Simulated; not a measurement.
# The vacancy V_O (site 1) in LiLaO2 (P2_1/c) at charge 0

Aim: the structure, spin and electronic states of V_O (site 1) in LiLaO2 (P2_1/c) with charge 0. The model is a cell of 64 host atoms with 1 O taken out.

Main program and level: unnamed code; plane-wave PAW DFT, PBEsol; relaxation and single points of a defect supercell.

## (1) Starting point

The cell holds 63 atoms: 16 Li, 16 La and 31 O. Cell: a = 10.981 Å, b = 9.563 Å, c = 10.981 Å, α = 111.2°, β = 111.8°, γ = 111.1°. It derives from LiLaO2 (space group P2_1/c). Nearest the centre at fractional (0.417, 0.315, 0.529): Li1 at 1.91 Å, Li7 at 1.99 Å, La23 at 2.41 Å, La25 at 2.45 Å, La17 at 2.50 Å, Li12 at 2.87 Å, O40 at 3.02 Å, O42 at 3.11 Å.

Known beforehand: the electronic dielectric constant, (4.50, 4.58, 4.51), and the static one, principal values (19.87, 20.07, 24.42), from a response run on this crystal (DFPT, PBEsol) at that run's own cell.

The cell's shortest repeat is 9.6 Å.

## (2) Relaxation, PBEsol

Each atom starts 0.05 Å or so off its site in a random direction. Forces are taken at one point at (¼, ¼, ¼).

Input file q0.relax/input.yaml:

```yaml
crystal:
  lattice:
    - [-7.10172383, 6.15869257, 5.67639954]
    - [4.55785073, -6.15869257, 5.72242795]
    - [7.10172383, 6.15869257, -5.67639954]
  atoms:
    - { symbol: Li, position: [0.33570452, 0.3238903, 0.34722589] }
    - { symbol: Li, position: [0.33570452, 0.8238903, 0.84722589] }
    - { symbol: Li, position: [0.83570452, 0.3238903, 0.84722589] }
    - { symbol: Li, position: [0.83570452, 0.8238903, 0.34722589] }
    - { symbol: Li, position: [0.02333559, 0.4261097, 0.26181421] }
    - { symbol: Li, position: [0.02333559, 0.9261097, 0.76181421] }
    - { symbol: Li, position: [0.52333559, 0.4261097, 0.76181421] }
    - { symbol: Li, position: [0.52333559, 0.9261097, 0.26181421] }
    - { symbol: Li, position: [0.16429548, 0.1761097, 0.65277411] }
    - { symbol: Li, position: [0.16429548, 0.6761097, 0.15277411] }
    - { symbol: Li, position: [0.66429548, 0.1761097, 0.15277411] }
    - { symbol: Li, position: [0.66429548, 0.6761097, 0.65277411] }
    - { symbol: Li, position: [0.47666441, 0.0738903, 0.73818579] }
    - { symbol: Li, position: [0.47666441, 0.5738903, 0.23818579] }
    - { symbol: Li, position: [0.97666441, 0.0738903, 0.23818579] }
    - { symbol: Li, position: [0.97666441, 0.5738903, 0.73818579] }
    - { symbol: La, position: [0.31346854, 0.49787746, 0.61403179] }
    - { symbol: La, position: [0.31346854, 0.99787746, 0.11403179] }
    - { symbol: La, position: [0.81346854, 0.49787746, 0.11403179] }
    - { symbol: La, position: [0.81346854, 0.99787746, 0.61403179] }
    - { symbol: La, position: [0.11615433, 0.25212254, 0.06559107] }
    - { symbol: La, position: [0.11615433, 0.75212254, 0.56559107] }
    - { symbol: La, position: [0.61615433, 0.25212254, 0.56559107] }
    - { symbol: La, position: [0.61615433, 0.75212254, 0.06559107] }
    - { symbol: La, position: [0.18653146, 0.00212254, 0.38596821] }
    - { symbol: La, position: [0.18653146, 0.50212254, 0.88596821] }
    - { symbol: La, position: [0.68653146, 0.00212254, 0.88596821] }
    - { symbol: La, position: [0.68653146, 0.50212254, 0.38596821] }
    - { symbol: La, position: [0.38384567, 0.24787746, 0.93440893] }
    - { symbol: La, position: [0.38384567, 0.74787746, 0.43440893] }
    - { symbol: La, position: [0.88384567, 0.24787746, 0.43440893] }
    - { symbol: La, position: [0.88384567, 0.74787746, 0.93440893] }
    - { symbol: O, position: [0.12729314, 0.05250471, 0.16469353] }
    - { symbol: O, position: [0.12729314, 0.55250471, 0.66469353] }
    - { symbol: O, position: [0.62729314, 0.05250471, 0.66469353] }
    - { symbol: O, position: [0.62729314, 0.55250471, 0.16469353] }
    - { symbol: O, position: [0.11218881, 0.19749529, 0.82478842] }
    - { symbol: O, position: [0.11218881, 0.69749529, 0.32478842] }
    - { symbol: O, position: [0.61218881, 0.19749529, 0.32478842] }
    - { symbol: O, position: [0.61218881, 0.69749529, 0.82478842] }
    - { symbol: O, position: [0.37270686, 0.44749529, 0.83530647] }
    - { symbol: O, position: [0.37270686, 0.94749529, 0.33530647] }
    - { symbol: O, position: [0.87270686, 0.44749529, 0.33530647] }
    - { symbol: O, position: [0.87270686, 0.94749529, 0.83530647] }
    - { symbol: O, position: [0.38781119, 0.30250471, 0.17521158] }
    - { symbol: O, position: [0.38781119, 0.80250471, 0.67521158] }
    - { symbol: O, position: [0.88781119, 0.30250471, 0.67521158] }
    - { symbol: O, position: [0.88781119, 0.80250471, 0.17521158] }
    - { symbol: O, position: [0.08328271, 0.18499896, 0.47130777] }
    - { symbol: O, position: [0.08328271, 0.68499896, 0.97130777] }
    - { symbol: O, position: [0.58328271, 0.18499896, 0.97130777] }
    - { symbol: O, position: [0.58328271, 0.68499896, 0.47130777] }
    - { symbol: O, position: [0.28630881, 0.06500104, 0.64828375] }
    - { symbol: O, position: [0.28630881, 0.56500104, 0.14828375] }
    - { symbol: O, position: [0.78630881, 0.06500104, 0.14828375] }
    - { symbol: O, position: [0.78630881, 0.56500104, 0.64828375] }
    - { symbol: O, position: [0.41671729, 0.31500104, 0.52869223] }
    - { symbol: O, position: [0.41671729, 0.81500104, 0.02869223] }
    - { symbol: O, position: [0.91671729, 0.31500104, 0.02869223] }
    - { symbol: O, position: [0.91671729, 0.81500104, 0.52869223] }
    - { symbol: O, position: [0.21369119, 0.43499896, 0.35171625] }
    - { symbol: O, position: [0.21369119, 0.93499896, 0.85171625] }
    - { symbol: O, position: [0.71369119, 0.43499896, 0.85171625] }
    - { symbol: O, position: [0.71369119, 0.93499896, 0.35171625] }
  supercell: [1, 1, 1]
  defects: [{ vacancy: 56 }]
basis:
  ecutwfc: 420
  xc_grid: 2
hamiltonian:
  xc: pbesol
kpoints:
  mp_grid: { grid: [1, 1, 1], shift: [0.25, 0.25, 0.25] }
scf:
  occupations: { method: fixed }
  max_iter: 100
output:
  forces: true
  charged_corrections:
    epsilon: [4.5, 4.58, 4.51]
    static_epsilon: [[20.94, 0.0, 1.74], [0.0, 19.87, 0.0], [1.74, 0.0, 23.55]]
relax:
  f_tol: 0.02
  max_steps: 80
  random_displacement: { amplitude: 0.05, seed: 8485 }
checkpoint:
  write: "../q0.relax.run"
  compress: false
  write_wavefunctions: true
  write_every: 100000
```

Command:

```bash
dft run input.yaml --threads 4 --pin off --max-ram 7536MiB --backend cpu --events-out ev --progress --plain --runs-dir out
```

Numbers of over 12 decimals in the logs are rounded to 6 here.

Log:

```text
[... repeated set-up lines and file paths are left out, and long positions are rounded to six places ...]
Engine: dft, aarch64-unknown-linux-gnu
Pseudopotentials: kind: paw
Pseudopotential: Li, paw, valence charge 3, recommended cutoff 420 eV (normal), Li.paw
Pseudopotential: La, paw, valence charge 11, recommended cutoff 420 eV (normal), La.paw
Pseudopotential: O, paw, valence charge 6, recommended cutoff 420 eV (normal), O.paw
Functional definition: PBEsol
  exchange = pbesol_x
  correlation = pbesol_c
Crystal: 63 atoms, lattice volume = 819.245 Å³
Basis set: ecut = 420 eV, 16015 PW (Γ), exchange–correlation on 150×128×150 points (8 copies of the dense FFT grid, shifted against one another)
Bands: 268, of which v1, the nominal top of the filled ones, is band 205 counted from 1 (204 counted from 0)
Symmetry: 1 space group operations
k-points: 1
Non-local potential: Li, projectors of the file, l = 0: 3, l = 1: 2, l = 2: 1
Non-local potential: La, projectors of the file, l = 0: 3, l = 1: 2, l = 2: 2, l = 3: 3
Non-local potential: O, projectors of the file, l = 0: 2, l = 1: 2, l = 2: 1
PAW form: soft (Blöchl's): semilocal exchange-correlation on the pseudo side does not see the compensation charge
PAW frozen core: La, regenerated for the run's functional, and the local potential with it (the file was generated under x = pbe(κ = 0.804, μ = 0.219515), c = pbe(β = 0.066725))
PAW frozen core: O, regenerated for the run's functional, and the local potential with it (the file was generated under x = pbe(κ = 0.804, μ = 0.219515), c = pbe(β = 0.066725))
PAW one-centre angular grid: Li, 110 points (default); XC on 64 Gauss nodes
PAW one-centre angular grid: La, 590 points (default); XC on 64 Gauss nodes
PAW one-centre angular grid: O, 110 points (default); XC on 64 Gauss nodes
Initial density: superposition of atomic densities (neutral atoms: chi_scale 0, normalization atom), corrected by the library's trained network
Initial wavefunctions: pseudopotential atomic-orbital guess
Functional: x = pbesol(κ = 0.804, μ = 0.123457), c = pbesol(β = 0.046)
SCF iter   1: F=—  HF=-119311.785065 eV  |F-HF|=—  |Δ(HF+E_count)|=         —  Δρ=1.66e-2  dr2=2.72e0  ethr=1.77e-3  ⟨swp⟩=5.0  Hψ=810  notcnv=0  defer=61
preconditioner: auto → Resta (q_TF=auto, 2.431 Å⁻¹)  ε∞=5.0  [insulator: Δε(μ)=1.241 eV  Ē_g=12.056 eV  n_scr=194 (ndim 8)  ℏωp=24.1 eV  f_vac=0.000  ε∞_Penn≈5.0]
SCF iter   2: F=—  HF=-119311.247487 eV  |F-HF|=—  |Δ(HF+E_count)|=   5.38e-1  Δρ=6.34e-3  dr2=3.93e-1  ethr=6.63e-4  ⟨swp⟩=3.0  Hψ=433  notcnv=0  defer=60
SCF iter   3: F=—  HF=-119311.173988 eV  |F-HF|=—  |Δ(HF+E_count)|=   7.35e-2  Δρ=2.26e-3  dr2=1.24e-1  ethr=9.58e-5  ⟨swp⟩=3.0  Hψ=310  notcnv=0  defer=61
SCF iter   4: F=—  HF=-119311.139472 eV  |F-HF|=—  |Δ(HF+E_count)|=   3.45e-2  Δρ=7.00e-4  dr2=9.44e-3  ethr=3.02e-5  ⟨swp⟩=4.0  Hψ=413  notcnv=0  defer=61
SCF iter   5: F=—  HF=-119311.137413 eV  |F-HF|=—  |Δ(HF+E_count)|=   2.06e-3  Δρ=5.22e-4  dr2=2.05e-3  ethr=2.30e-6  ⟨swp⟩=3.0  Hψ=488  notcnv=0  defer=61
SCF iter   6: F=—  HF=-119311.137022 eV  |F-HF|=—  |Δ(HF+E_count)|=   3.91e-4  Δρ=8.83e-5  dr2=8.70e-5  ethr=4.99e-7  ⟨swp⟩=2.0  Hψ=412  notcnv=0  defer=61
SCF iter   7: F=-119311.137031 eV  HF=-119311.137032 eV  |F-HF|=1.03e-6  |Δ(HF+E_count)|=   9.60e-6  Δρ=2.75e-5  dr2=8.88e-6  ethr=2.44e-9  ⟨swp⟩=4.0  Hψ=1091  notcnv=0
SCF 1 converged in 7 iterations: F = -119311.137031 eV  dr2 = 8.88e-6
  greatest PAW one-centre occupation: 1.000 electrons in one spin orbital (limit 2), on the Li atom at site 11 (counted from 0), in its partial waves of l = 0
relax step   1: F+E_penalty+E_count = -119311.13703078 eV  Δ(F+E_penalty+E_count) = +0.000e0 eV  max|allowed force component| = 1.027e0 eV/Å  Δτ_max = 0.0000 Å  (7 SCF iters, dr2 threshold 1.00e-5 eV, accepted)
[... the SCF cycles and remarks between the steps are left out from here to the last step ...]
relax step   2: F+E_penalty+E_count = -119310.81004636 eV  Δ(F+E_penalty+E_count) = +3.270e-1 eV  max|allowed force component| = 1.624e0 eV/Å  Δτ_max = 0.1963 Å  (7 SCF iters, dr2 threshold 6.60e-5 eV, rejected (line search))
relax step   3: F+E_penalty+E_count = -119311.80491401 eV  Δ(F+E_penalty+E_count) = -6.679e-1 eV  max|allowed force component| = 2.847e-1 eV/Å  Δτ_max = 0.0982 Å  (10 SCF iters, accepted)
relax step   4: F+E_penalty+E_count = -119311.92509021 eV  Δ(F+E_penalty+E_count) = -1.202e-1 eV  max|allowed force component| = 1.341e-1 eV/Å  Δτ_max = 0.1000 Å  (7 SCF iters, dr2 threshold 5.07e-6 eV, accepted)
relax step   5: F+E_penalty+E_count = -119311.78358516 eV  Δ(F+E_penalty+E_count) = +1.415e-1 eV  max|allowed force component| = 3.384e-1 eV/Å  Δτ_max = 0.1115 Å  (8 SCF iters, dr2 threshold 1.38e-6 eV, rejected (line search))
relax step   6: F+E_penalty+E_count = -119311.94034796 eV  Δ(F+E_penalty+E_count) = -1.526e-2 eV  max|allowed force component| = 4.335e-2 eV/Å  Δτ_max = 0.0558 Å  (9 SCF iters, accepted)
relax step   7: F+E_penalty+E_count = -119311.94090009 eV  Δ(F+E_penalty+E_count) = -5.521e-4 eV  max|allowed force component| = 3.815e-2 eV/Å  Δτ_max = 0.0692 Å  (8 SCF iters, accepted)
relax step   8: F+E_penalty+E_count = -119311.94174220 eV  Δ(F+E_penalty+E_count) = -8.421e-4 eV  max|allowed force component| = 4.762e-2 eV/Å  Δτ_max = 0.0746 Å  (8 SCF iters, accepted)
relax step   9: F+E_penalty+E_count = -119311.94368127 eV  Δ(F+E_penalty+E_count) = -1.939e-3 eV  max|allowed force component| = 2.250e-2 eV/Å  Δτ_max = 0.0201 Å  (5 SCF iters, dr2 threshold 1.76e-6 eV, accepted)
SCF iter   1: F=—  HF=-119311.943824 eV  |F-HF|=—  |Δ(HF+E_count)|=         —  Δρ=2.66e-4  dr2=4.90e-4  ethr=1.60e-6  ⟨swp⟩=5.0  Hψ=541  notcnv=0  defer=61
SCF iter   2: F=—  HF=-119311.943792 eV  |F-HF|=—  |Δ(HF+E_count)|=   3.17e-5  Δρ=1.42e-4  dr2=1.43e-4  ethr=1.19e-7  ⟨swp⟩=2.0  Hψ=317  notcnv=0  defer=57
SCF iter   3: F=—  HF=-119311.943783 eV  |F-HF|=—  |Δ(HF+E_count)|=   8.75e-6  Δρ=8.44e-5  dr2=5.75e-5  ethr=3.49e-8  ⟨swp⟩=2.0  Hψ=416  notcnv=0  defer=55
SCF iter   4: F=—  HF=-119311.943907 eV  |F-HF|=—  |Δ(HF+E_count)|=   1.24e-4  Δρ=1.54e-5  dr2=2.33e-6  ethr=1.40e-8  ⟨swp⟩=2.0  Hψ=307  notcnv=0  defer=55
SCF iter   5: F=—  HF=-119311.943907 eV  |F-HF|=—  |Δ(HF+E_count)|=   1.31e-7  Δρ=4.62e-6  dr2=1.85e-7  ethr=5.69e-10  ⟨swp⟩=2.0  Hψ=416  notcnv=0  defer=55
SCF iter   6: F=—  HF=-119311.943907 eV  |F-HF|=—  |Δ(HF+E_count)|=   6.03e-8  Δρ=3.79e-6  dr2=1.03e-7  ethr=2.44e-11  ⟨swp⟩=5.0  Hψ=886  notcnv=0
SCF iter   7: F=-119311.943907 eV  HF=-119311.943907 eV  |F-HF|=1.63e-9  |Δ(HF+E_count)|=   1.50e-8  Δρ=9.05e-7  dr2=6.30e-9  ethr=2.44e-11  ⟨swp⟩=4.0  Hψ=692  notcnv=0
SCF 10 converged in 7 iterations: F = -119311.943907 eV  dr2 = 6.30e-9
relax step  10: F+E_penalty+E_count = -119311.94390732 eV  Δ(F+E_penalty+E_count) = -2.260e-4 eV  max|allowed force component| = 7.367e-3 eV/Å  Δτ_max = 0.0100 Å  (7 SCF iters, accepted)
NSCF: frozen V_eff on 1 k-points
the band table was solved once a step of the walk had ended and its energy, with any forces and stress, was formed, with the checks that follow a solve (1390 applications of the Hamiltonian). They found nothing against the state; [...]
SCF converged after 7 iterations
Free energy (F): -119311.943907 eV
Harris-Foulkes:  -119311.943907 eV  (|F-HF|=1.63e-9)
Internal energy: -119311.943907 eV  (E = F + TS)
E sigma→0 (E₀):  -119311.943907 eV
Fermi energy:    11.407344 eV
--- Per-component energies (eV) ---
  E_band       = -1316.575357
  E_kinetic    = 8896.378415
  E_local      = -16222.804775  (includes V_loc(G=0)·N_el)
  E_nonlocal   = 2537.145351
  E_hartree    = 5674.496316
  E_xc         = -4685.811111
  E_vxc        = -5532.372326  (∫ρ·V_xc dr)
  E_paw        = -90303.778630  (= ΣΔE_a)
  E_vpaw       = -2343.987308  (= ΣTr[D̂ρ^β])
  E_aug_tail   = 0.074940  (compensation charges beyond the density's cutoff)
  E_ewald      = -25211.450489
  E_core_change = 3.806076  (= ΣΔE_core)
  E_smearing   = -0.000000  (= −TS)
  E_closure    = -0.000000  (closes the sum)
  Σ components = -119311.943907   (vs F -119311.943907, Δ=0.00e0)
--- Forces (eV/Å), atoms counted from 1 ---
  atom   1  Li     0.00244702    -0.00090957    -0.00041592
  atom   2  Li    -0.00109794     0.00088287     0.00041855
  [... 4 atoms left out ...]
  atom   7  Li     0.00144908    -0.00282969     0.00180837
  [... 4 atoms left out ...]
  atom  12  Li     0.00106778    -0.00198250    -0.00215569
  [... 4 atoms left out ...]
  atom  17  La    -0.00602604    -0.00253710     0.00012396
  [... 5 atoms left out ...]
  atom  23  La    -0.00213451    -0.00142057    -0.00288210
  [... 1 atom left out ...]
  atom  25  La     0.00120605     0.00245803    -0.00061463
  [... 7 atoms left out ...]
  atom  33  O     -0.00239408     0.00003692    -0.00105823
  [... 6 atoms left out ...]
  atom  40  O      0.00043465     0.00653999     0.00094901
  [... 1 atom left out ...]
  atom  42  O     -0.00348641     0.00243402     0.00164984
  [... 6 atoms left out ...]
  atom  49  O      0.00051689     0.00250789    -0.00474183
  [... 14 atoms left out ...]
  max |Σ_I F_I| component: 8.31e-6 eV/Å
--- Band table (eV) ---
  k-point 0: bands = ["-34.1976", "-34.1106", "-34.0706", "-34.0674", [... 260 left out ...] "13.9328", "13.9392", "13.9474", "13.9534"]
--- Relaxed structure (10 steps of the walk, 8 accepted, 0 SCFs on fresh bases) ---
  F+E_penalty+E_count = -119311.94390732 eV   max|allowed force component| = 7.367e-3 eV/Å
  atoms:
    - { symbol: Li, position: [0.338699, 0.331901, 0.343516] }
    - { symbol: Li, position: [0.339699, 0.834010, 0.853151] }
    [... 4 atoms left out ...]
    - { symbol: Li, position: [0.526606, 0.433535, 0.771573] }
    [... 4 atoms left out ...]
    - { symbol: Li, position: [0.655142, 0.664668, 0.646325] }
    [... 4 atoms left out ...]
    - { symbol: La, position: [0.314124, 0.508797, 0.619369] }
    [... 5 atoms left out ...]
    - { symbol: La, position: [0.623670, 0.248641, 0.566340] }
    [... 1 atom left out ...]
    - { symbol: La, position: [0.178832, -0.006393, 0.380990] }
    [... 7 atoms left out ...]
    - { symbol: O, position: [0.123696, 0.051964, 0.162378] }
    [... 6 atoms left out ...]
    - { symbol: O, position: [0.608216, 0.694490, 0.821157] }
    [... 1 atom left out ...]
    - { symbol: O, position: [0.374946, 0.949891, 0.339337] }
    [... 6 atoms left out ...]
    - { symbol: O, position: [0.089508, 0.190364, 0.471274] }
    [... 14 atoms left out ...]
```

Elapsed: 86 s, on 4 threads of Arm Neoverse V2, shared host; peak memory 1.7 GiB; 5.4 min of CPU time.

Step by step:

```
step  energy less that of the first step (eV)  largest force component (eV/Å)
   1                                   0.0000                          1.0272
   2                                   0.3270                          1.6244
   3                                  -0.6679                          0.2847
   4                                  -0.7881                          0.1341
   5                                  -0.6466                          0.3384
   6                                  -0.8033                          0.0434
   7                                  -0.8039                          0.0382
   8                                  -0.8047                          0.0476
   9                                  -0.8066                          0.0225
  10                                  -0.8069                          0.0074
```

Relaxation steps 2, 5 were tried and not accepted.

The atoms that moved most (Å, from the sites as typed, ahead of the random displacement, the mean shift of all atoms taken out):

```
atom      dx      dy      dz  length
La23  -0.067   0.073   0.014   0.100
 Li1  -0.015  -0.053   0.079   0.097
Li12  -0.037  -0.025  -0.086   0.096
La17   0.079  -0.030   0.031   0.090
Li15  -0.002  -0.010   0.089   0.090
 Li7   0.076   0.035   0.001   0.084
 Li9  -0.002  -0.004   0.080   0.080
La25  -0.023  -0.025  -0.069   0.077
```

The largest force component ends at 0.0074 eV/Å, within the tolerance of 0.02 eV/Å. The energy fell by 0.81 eV, counted from the randomly displaced start.

The atoms nearest to the centre after the run:

```
atom  distance (Å)
 Li1         1.985
 Li7         2.072
La23         2.504
La25         2.523
La17         2.587
Li12         2.786
 O40         2.993
 O49         3.069
 O42         3.099
```

(Continued in part 2 of 2.)

[Logs are printed without paths, hosts, clocks, repeated set-up lines and the standing remarks that a program may print on its own settings, such as how far it seeks lower states.]

[Hosts, paths, dates, database ids (printed as entryN), source tags and the programs' standing remarks are cut or masked in the printed files.]

[A defect's name tells the site on which it was built; relaxed atoms can leave that site.]

[For some hosts the program warned that the k-mesh of the response run may be too coarse for force constants and the static dielectric constant; such warnings are not shown here.]
